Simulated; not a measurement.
# Preparing GaP (F-43m) as a host crystal

Aim: the runs on the perfect crystal GaP (F-43m) that a defect calculation needs first.

Calculated with an electronic-structure code; plane-wave PAW DFT, r2SCAN; relaxation of the host's cell and atoms; PAW set soft_1, in the first sound run; inputs show where later runs differ.

## (1) The starting structure

Symmetry: F-43m, No. 216, cubic system. The conventional cell has a = 5.452 Å, b = 5.452 Å, c = 5.452 Å, α = 90.00°, β = 90.00°, γ = 90.00°. Nearest to Ga lie 4 P at 2.36 Å. P has 4 Ga at 2.36 Å nearest. Farther neighbours are not listed.

## (2) Host cell relaxation

Cell and atoms are relaxed together, until forces and stress fall under their thresholds.

cell/input.yaml

```yaml
crystal:
  lattice:
    - [0.0, 2.7258125, 2.7258125]
    - [2.7258125, 0.0, 2.7258125]
    - [2.7258125, 2.7258125, 0.0]
  atoms:
    - { symbol: Ga, position: [0.0, 0.0, 0.0] }
    - { symbol: P, position: [0.75, 0.75, 0.75] }
basis:
  ecutwfc: 500
  xc_grid: 2
hamiltonian:
  xc: r2scan
  pseudopotentials: { kind: paw, paw: { folder: soft_1 } }
kpoints:
  mp_grid: { grid: [9, 9, 9] }
scf:
  occupations: { method: fixed }
  max_iter: 100
relax:
  f_tol: 0.005
  max_steps: 60
  cell: {}
output:
  forces: true
  stress: true
checkpoint:
  write: "../cell.run"
  compress: false
  write_wavefunctions: false
  write_every: 100000
```

The run is started by

```bash
dft run input.yaml --threads 32 --pin off --max-ram 84787MiB --backend cuda --events-out ev --progress --plain --runs-dir out --max-vram 78GiB
```

Numbers of over 12 decimals in the logs are rounded to 6 here.

The program printed:

```text
[... repeated set-up lines and file paths are left out, and long positions are rounded to six places ...]
Engine: dft, aarch64-unknown-linux-gnu
Pseudopotentials: kind: paw
Pseudopotential: Ga, paw, valence charge 13, recommended cutoff 500 eV (meta_gga), soft_1/Ga.paw
Pseudopotential: P, paw, valence charge 5, recommended cutoff 500 eV (meta_gga), soft_1/P.paw
Functional definition: r2SCAN
  parameter k0 = 0.174
  parameter k1 = 0.065
  parameter a1 = 4.9479
  exchange = r2scan_x(k0 = k0, k1 = k1, a1 = a1)
  correlation = r2scan_c
device memory: the entry about to start is reckoned to put 1.1 GiB on a device that reports 179.5 GiB free (of which the cap on the GPU budget leaves the run 78.0 GiB)
GPU FFT provider: cuFFT
GPU libraries: cuBLAS 13.8.1, cuFFT 12.4.0, cuSOLVER 12.3.2
GPU matrix products: emulated (plane waves: as basis.precision tells), large ones in fixed point in workspaces of 1.00 GiB
Crystal: 2 atoms, lattice volume = 40.506 Å³
Basis set: ecut = 500 eV, 965 PW (Γ), exchange–correlation on 60×60×60 points (8 copies of the dense FFT grid, shifted against one another)
Bands: 13, of which v1, the nominal top of the filled ones, is band 9 counted from 1 (8 counted from 0)
Symmetry: 24 space group operations
Space group: F-43m (ITA 216), of the structure as read, at distance tolerance 3.4e-5 Å
k-points: 35 of 729 (time reversal used)
Non-local potential: Ga, projectors of the file, l = 0: 2, l = 1: 2, l = 2: 3, l = 3: 1
Non-local potential: P, projectors of the file, l = 0: 2, l = 1: 2, l = 2: 1
PAW form: soft (Blöchl's): semilocal exchange-correlation on the pseudo side does not see the compensation charge
PAW frozen core: Ga, regenerated for the run's functional (the file was generated under x = pbe(κ = 0.804, μ = 0.219515), c = pbe(β = 0.066725))
PAW frozen core: P, regenerated for the run's functional (the file was generated under x = pbe(κ = 0.804, μ = 0.219515), c = pbe(β = 0.066725))
PAW one-centre angular grid: Ga, 590 points (default); XC on 160 Gauss nodes
PAW one-centre angular grid: P, 302 points (default); XC on 160 Gauss nodes
Initial density: superposition of atomic densities (chi_scale 0.1, normalization cell, long waves kept (reshape's long-wave potential 0.00 eV rms))
Initial wavefunctions: pseudopotential atomic-orbital guess
GPU buffer pool allocated for 27000 grid points (all kernels)
GPU transforms: local potential and band sums: pruned to the plane-wave sphere, on 30×30×30
Functional: x = r2scan, c = r2scan; τ floored in thin density (d = 2e-4 eV/Å³)
SCF iter   1: F=—  HF=-4550.487017 eV  |Δ(HF+E_count)|=         —  Δρ=5.00e-2  dr2=6.68e-1  dr2_τ=1.70e-2  Hψ=2442
preconditioner: auto → none  [insulator: Δε(μ)=2.106 eV  Ē_g=16.230 eV  n_scr=14 (ndim 8)  ℏωp=24.8 eV  f_vac=0.000  ε∞_Penn≈3.3]
SCF iter   2: F=—  HF=-4550.468017 eV  |Δ(HF+E_count)|=   1.90e-2  Δρ=2.32e-2  dr2=1.07e-1  dr2_τ=8.48e-4  Hψ=844
SCF iter   3: F=—  HF=-4550.491845 eV  |Δ(HF+E_count)|=   2.38e-2  Δρ=5.32e-3  dr2=8.04e-3  dr2_τ=4.21e-4  Hψ=537
SCF iter   4: F=—  HF=-4550.491161 eV  |Δ(HF+E_count)|=   6.84e-4  Δρ=8.18e-4  dr2=1.40e-4  dr2_τ=1.82e-6  Hψ=659
SCF iter   5: F=—  HF=-4550.491098 eV  |Δ(HF+E_count)|=   6.26e-5  Δρ=1.88e-4  dr2=1.48e-5  dr2_τ=2.49e-7  Hψ=846
SCF iter   6: F=—  HF=-4550.491118 eV  |Δ(HF+E_count)|=   2.00e-5  Δρ=7.10e-5  dr2=2.52e-6  dr2_τ=1.21e-8  Hψ=763
SCF iter   7: F=-4550.491117 eV  HF=-4550.491117 eV  |Δ(HF+E_count)|=   8.38e-7  Δρ=1.23e-5  dr2=9.19e-8  dr2_τ=3.05e-10  Hψ=2129
SCF 1 converged in 7 iterations: F = -4550.491117 eV  dr2 = 9.19e-8
  greatest PAW one-centre occupation: 0.993 electrons in one spin orbital (limit 2), on the Ga atom at site 0 (counted from 0), in its partial waves of l = 2
relax step   1: F+E_penalty+E_count = -4550.49111727 eV  Δ(F+E_penalty+E_count) = +0.000e0 eV  max|allowed force component| = 1.295e-16 eV/Å  Δτ_max = 0.0000 Å  P = +0.006 GPa  Ω = 40.506 Å³  (7 SCF iters, dr2 threshold 1.00e-7 eV, accepted)
Initial density: handed on by an earlier stage of this run
Initial wavefunctions: pseudopotential atomic-orbital guess (no wavefunctions were taken with the density)
iter 1 solved again at ethr=1.41e-6 eV; its pass at ethr=3.10e-3 eV (dr2=2.55e-4 eV) is discarded
SCF iter   1: F=—  HF=-4550.491092 eV  |Δ(HF+E_count)|=         —  Δρ=1.19e-5  dr2=7.43e-8  dr2_τ=3.16e-10  Hψ=3638
eigensolver tolerance schedule: the retry pair's looser diagonalisation over-reported the residual by 3426.52 of it (diagonalisation noise at an unbounded share of the residual, at the tolerance the schedule requests for it); [...]
SCF iter   2: F=—  HF=-4550.491117 eV  |Δ(HF+E_count)|=   2.52e-5  Δρ=8.08e-6  dr2=9.52e-9  dr2_τ=3.52e-10  Hψ=1081
SCF iter   3: F=—  HF=-4550.491117 eV  |Δ(HF+E_count)|=  5.09e-11  Δρ=3.35e-6  dr2=1.77e-9  dr2_τ=4.58e-11  Hψ=649
SCF iter   4: F=—  HF=-4550.491117 eV  |Δ(HF+E_count)|=   2.26e-9  Δρ=1.16e-6  dr2=2.18e-10  dr2_τ=2.80e-12  Hψ=774
SCF iter   5: F=-4550.491117 eV  HF=-4550.491117 eV  |Δ(HF+E_count)|=  8.73e-11  Δρ=1.70e-7  dr2=4.49e-12  dr2_τ=9.94e-14  Hψ=3588
SCF 2 converged in 5 iterations: F = -4550.491117 eV  dr2 = 4.49e-12
relax step   2: F+E_penalty+E_count = -4550.49111736 eV  Δ(F+E_penalty+E_count) = -8.316e-8 eV  max|allowed force component| = 1.295e-16 eV/Å  Δτ_max = 0.0000 Å  P = +0.006 GPa  Ω = 40.506 Å³  stress off target by 6.22e-3 GPa  SCF on the basis re-selected at this cell (its energy is not comparable with the rows above)  (5 SCF iters)
basis re-selected at this cell: Δ(F+E_penalty+E_count) = -8.316e-8 eV, ΔP = +0.000 GPa vs the last step (what re-selecting the basis moved, of the pressure what is left beyond the Pulay correction that the steps carried, after the strain that the cell walked [...]
SCF converged after 5 iterations
Free energy (F): -4550.491117 eV
Harris-Foulkes:  -4550.491117 eV  (|F-HF|=1.82e-12)
Internal energy: -4550.491117 eV  (E = F + TS)
E sigma→0 (E₀):  -4550.491117 eV
Fermi energy:    6.875439 eV
--- Per-component energies (eV) ---
  E_band       = -67.879847
  E_kinetic    = 180.066707
  E_local      = -1678.140361  (includes V_loc(G=0)·N_el)
  E_nonlocal   = -59.009173
  E_hartree    = 1018.548268
  E_xc         = -125.718703
  E_vxc        = -123.117283  (∫ρ·V_xc dr)
  E_paw        = -2573.119914  (= ΣΔE_a)
  E_vpaw       = -430.670609  (= ΣTr[D̂ρ^β])
  E_aug_tail   = 0.000030  (compensation charges beyond the density's cutoff)
  E_vtau       = 5.894370  (kinetic-family band-sum trace: ∫τ·v_τ [+ j·A + Jᵃ·Aᵃ] dr)
  E_ewald      = -1312.374066
  E_core_change = -0.743908  (= ΣΔE_core)
  E_smearing   = -0.000000  (= −TS)
  E_closure    = -0.000000  (closes the sum)
  Σ components = -4550.491117   (vs F -4550.491117, Δ=0.00e0)
--- Forces (eV/Å), atoms counted from 1 ---
  atom   1  Ga     0.00000000    -0.00000000    -0.00000000
  atom   2  P      0.00000000     0.00000000     0.00000000
  max |Σ_I F_I| component: 3.33e-16 eV/Å
--- Stress (GPa, compression-positive) ---
        0.006220       0.000000      -0.000000
        0.000000       0.006220       0.000000
       -0.000000       0.000000       0.006220
  P = ⅓ Tr σ = 0.0062 GPa (0.062 kbar)
--- Band table (eV; the first three rows and the last of 35) ---
  k-point 0: bands = ["-8.0976", "-8.0976", "-8.0976", "-7.9858", [... 5 left out ...] "9.2367", "11.0498", "11.0498", "11.0498"]
  k-point 1: bands = ["-8.1109", "-8.0936", "-8.0936", "-7.9859", [... 5 left out ...] "9.7575", "11.3487", "11.3487", "11.5605"]
  [... further k-points left out ...]
--- Relaxed structure (1 steps of the walk, 1 accepted, 1 SCFs on fresh bases) ---
  F+E_penalty+E_count = -4550.49111736 eV   max|allowed force component| = 1.295e-16 eV/Å   (the final SCF, on the basis selected at the relaxed cell)
  cell:  # Å, volume = 40.5059 Å³
    - [0.0, 2.7258125, 2.7258125]
    - [2.7258125, 0.0, 2.7258125]
    - [2.7258125, 2.7258125, 0.0]
  atoms:
    - { symbol: Ga, position: [0.0, 0.0, 0.0] }
    - { symbol: P, position: [0.75, 0.75, 0.75] }
```

The job ended after 1.4 s (1 × NVIDIA GB200 with 32 threads of Arm Neoverse V2, shared host; peak memory 1 GiB).

Little changed from the start: no atom moved by 0.005 Å and no cell edge by 0.1 %.

Numbers from this step:

- pressure: 0.006220 GPa

## (3) Dielectric tensors of the host

The response to a uniform electric field gives the electronic dielectric tensor.

This step: plane-wave PAW DFPT, PBEsol; dielectric tensors, Born charges and zone-centre modes of the host; PAW set soft_1.

eps/input.yaml

```yaml
crystal:
  lattice:
    - [0.0, 2.7258125, 2.7258125]
    - [2.7258125, 0.0, 2.7258125]
    - [2.7258125, 2.7258125, 0.0]
  atoms:
    - { symbol: Ga, position: [0.0, 0.0, 0.0] }
    - { symbol: P, position: [0.75, 0.75, 0.75] }
basis:
  ecutwfc: 420
hamiltonian:
  xc: pbesol
  pseudopotentials: { kind: paw, paw: { folder: soft_1 }, xc_functional: pbe }
kpoints:
  mp_grid: { grid: [8, 8, 8] }
scf:
  occupations: { method: fixed }
  max_iter: 100
phonons:
  method: dfpt
  dielectric: true
  rigid_motions: translations
```

The program printed:

```text
[...]
GPU FFT provider: cuFFT
GPU libraries: cuBLAS 13.8.1, cuFFT 12.4.0, cuSOLVER 12.3.2
[...]
Crystal: 2 atoms, lattice volume = 40.506 Å³
Basis set: ecut = 420 eV, 749 PW (Γ), exchange–correlation on 54×54×54 points (8 copies of the dense FFT grid, shifted against one another)
Bands: 13, of which v1, the nominal top of the filled ones, is band 9 counted from 1 (8 counted from 0)
Symmetry: 24 space group operations
k-points: 95 of 512 (irreducible under 4 space group operations, time reversal used)
[...]
GPU buffer pool allocated for 19683 grid points (all kernels)
[...]
SCF iter   1: F=—  HF=-4484.212438 eV  |Δ(HF+E_count)|=         —  Δρ=4.46e-2  dr2=6.19e-1  Hψ=6684
[...]
SCF iter   8: F=-4484.058270 eV  HF=-4484.058270 eV  |Δ(HF+E_count)|=   2.79e-9  Δρ=2.56e-7  dr2=1.70e-11  Hψ=11144
SCF 1 converged in 8 iterations: F = -4484.058270 eV  dr2 = 1.70e-11
[...]
the response reads at least the filled bands of the reference SCF and the lowest empty band at each k-point, and that SCF's band table does not vouch for those bands. The notice of the band table in this run's record says why
DFPT response loops at Γ: preconditioner auto → none (the input reference at scf.mixing.eps_inf says where Resta's filter doesn't serve); β = 0.50; Broyden in place of MSR1
── the response to a field inside a basis, on 10×10×10 k-points: an SCF that follows is theirs, and a resumed run solves both again ──
Bands: 10, of which v1, the nominal top of the filled ones, is band 9 counted from 1 (8 counted from 0)
k-points: 110
[...]
Eigensolver: Dense (110 Hₖ)
SCF iter   1: F=—  HF=-4484.060196 eV  |Δ(HF+E_count)|=         —  Δρ=1.60e-4  dr2=9.31e-6
[...]
SCF iter   4: F=-4484.060193 eV  HF=-4484.060193 eV  |Δ(HF+E_count)|=   6.38e-8  Δρ=7.84e-6  dr2=2.19e-8
SCF 1 converged in 4 iterations: F = -4484.060193 eV  dr2 = 2.19e-8
[...]
WARN: field response: ε∞ stands inside a basis, on 10×10×10 points; [...]
SCF converged after 8 iterations
Free energy (F): -4484.058270 eV
[...]
Internal energy: -4484.058270 eV  (E = F + TS)
E sigma→0 (E₀):  -4484.058270 eV
Fermi energy:    6.973867 eV
[...]
--- Band table (eV; the first three rows and the last of 95) ---
[...]
[... further k-points left out ...]
--- Phonons (Γ-DFPT): 2 representative perturbations + reference, on 95 of 512 k-points (Σ response iterations 12) ---
  k mesh reduced under 4 symmetry operations, with k and −k counted as one. Each operation leaves every solved perturbation unchanged. A smaller set is not considered because the run solves the response to a homogeneous field
  ASR residual: 2.452e-4 → 0.000e0 eV/Å²; symmetrization residual: 9.352e-7 eV/Å²
  ASR residual per site (eV/Å²): 2.45e-4 9.22e-5
  Γ frequencies (cm⁻¹): 0.00 0.00 0.00 354.06 354.06 354.06
  ε∞ (high-frequency dielectric tensor):
       10.681431     0.000000    -0.000000
        0.000000    10.681431     0.000000
       -0.000000     0.000000    10.681431
  ε⁰ (static dielectric tensor: ions relaxed, cell fixed):
       12.715333     0.000000     0.000000
        0.000000    12.715333     0.000000
        0.000000     0.000000    12.715333
  ε⁰ − ε∞ (ionic part):
        2.033902    -0.000000     0.000000
       -0.000000     2.033902    -0.000000
        0.000000    -0.000000     2.033902
  softest optical mode at Γ: 354.06 cm⁻¹; the repairs (sum rule, projections) moved no ω² at Γ by more than (1.00 cm⁻¹)²
  Born effective charges Z* (e; rows j = field, columns β = displacement):
    site 0:
         2.12159   -0.00000    0.00000
         0.00000    2.12159    0.00000
         0.00000    0.00000    2.12159
    site 1:
        -2.12159    0.00000   -0.00000
        -0.00000   -2.12159   -0.00000
        -0.00000   -0.00000   -2.12159
  Z* charge neutrality: 1.565e-4 e pre-enforcement
  solved inside a basis spanned on kpoints, on 10×10×10 k-points transformed towards the longest dipole: ε∞ is read to err by 2.9e-2, Z* by 1.4e-2 e (field_mesh: kpoints solves on kpoints); Z* is corrected for what the basis lacks
  optical modes at Γ without the LO–TO term, one row a degenerate level:
      ω (cm⁻¹)  modes    IR ((D/Å)²/amu)
        354.06      3            14.5262
  optical modes at Γ + LO–TO along q̂ = [1.0000, 0.0000, 0.0000]:
      ω (cm⁻¹)  modes    IR ((D/Å)²/amu)
        354.06      2             9.6842
        386.30      1             4.8421
  optical modes at Γ + LO–TO along q̂ = [0.0000, 1.0000, 0.0000]:
      ω (cm⁻¹)  modes    IR ((D/Å)²/amu)
        354.06      2             9.6842
        386.30      1             4.8421
  optical modes at Γ + LO–TO along q̂ = [0.0000, 0.0000, 1.0000]:
      ω (cm⁻¹)  modes    IR ((D/Å)²/amu)
        354.06      2             9.6842
        386.30      1             4.8421
```

The job ended after 6.1 s (1 × NVIDIA GB200 with 32 threads; peak memory 1.3 GiB; 51 s of CPU time).

Electronic dielectric tensor:

```
10.68  0.00  0.00
 0.00 10.68  0.00
 0.00  0.00 10.68
```

Static dielectric tensor:

```
12.72  0.00  0.00
 0.00 12.72  0.00
 0.00  0.00 12.72
```

The electronic dielectric tensor is isotropic, 10.68. The static dielectric tensor is isotropic, 12.72.

## (4) Host on a dense mesh

This step: plane-wave PAW DFT, r2SCAN; single point of the defect-free host, a test of the k-point sampling; PAW set soft_1.

dense/input.yaml

```yaml
crystal:
  lattice:
    - [0.0, 2.7258125, 2.7258125]
    - [2.7258125, 0.0, 2.7258125]
    - [2.7258125, 2.7258125, 0.0]
  atoms:
    - { symbol: Ga, position: [0.0, 0.0, 0.0] }
    - { symbol: P, position: [0.75, 0.75, 0.75] }
basis:
  ecutwfc: 500
  xc_grid: 2
hamiltonian:
  xc: r2scan
  pseudopotentials: { kind: paw, paw: { folder: soft_1 } }
kpoints:
  mp_grid: { grid: [9, 9, 9] }
scf:
  occupations: { method: fermi_dirac, width: 0.01 }
  max_iter: 100
  lower_state_search: "off"
checkpoint:
  write: "../dense.run"
  compress: false
  write_wavefunctions: false
  write_every: 100000
```

The program printed:

```text
[...]
GPU FFT provider: cuFFT
GPU libraries: cuBLAS 13.8.1, cuFFT 12.4.0, cuSOLVER 12.3.2
[...]
Crystal: 2 atoms, lattice volume = 40.506 Å³
Basis set: ecut = 500 eV, 965 PW (Γ), exchange–correlation on 60×60×60 points (8 copies of the dense FFT grid, shifted against one another)
Bands: 13, of which v1, the nominal top of the filled ones, is band 9 counted from 1 (8 counted from 0)
Symmetry: 24 space group operations
[...]
k-points: 35 of 729 (time reversal used)
[...]
GPU buffer pool allocated for 27000 grid points (all kernels)
[...]
SCF iter   1: F=-4550.404312 eV  HF=-4550.486929 eV  |Δ(HF+E_count)|=         —  Δρ=5.00e-2  dr2=6.68e-1  dr2_τ=1.70e-2  Hψ=3359
[...]
SCF iter   8: F=-4550.491117 eV  HF=-4550.491117 eV  |Δ(HF+E_count)|=   4.21e-8  Δρ=1.35e-6  dr2=1.19e-9  dr2_τ=5.69e-12  Hψ=1060
SCF 1 converged in 8 iterations: F = -4550.491117 eV  dr2 = 1.19e-9
[...]
SCF converged after 8 iterations
Free energy (F): -4550.491117 eV
[...]
Internal energy: -4550.491117 eV  (E = F + TS)
E sigma→0 (E₀):  -4550.491117 eV
Fermi energy:    7.798732 eV
[...]
```

Elapsed: 1.1 s, on 1 × NVIDIA GB200 with 32 threads; peak memory 1.1 GiB; 2 s of CPU time.

[end of part 1 of 2]

[Logs are printed without paths, hosts, clocks, repeated set-up lines and the standing remarks that a program may print on its own settings, such as how far it seeks lower states.]

[Hosts, paths, dates, database ids (printed as entryN), source tags and the programs' standing remarks are cut or masked in the printed files.]

[Runs of the host that timed out are not shown.]

[For some hosts the program warned that the k-mesh of the response run may be too coarse for force constants and the static dielectric constant; such warnings are not always shown.]
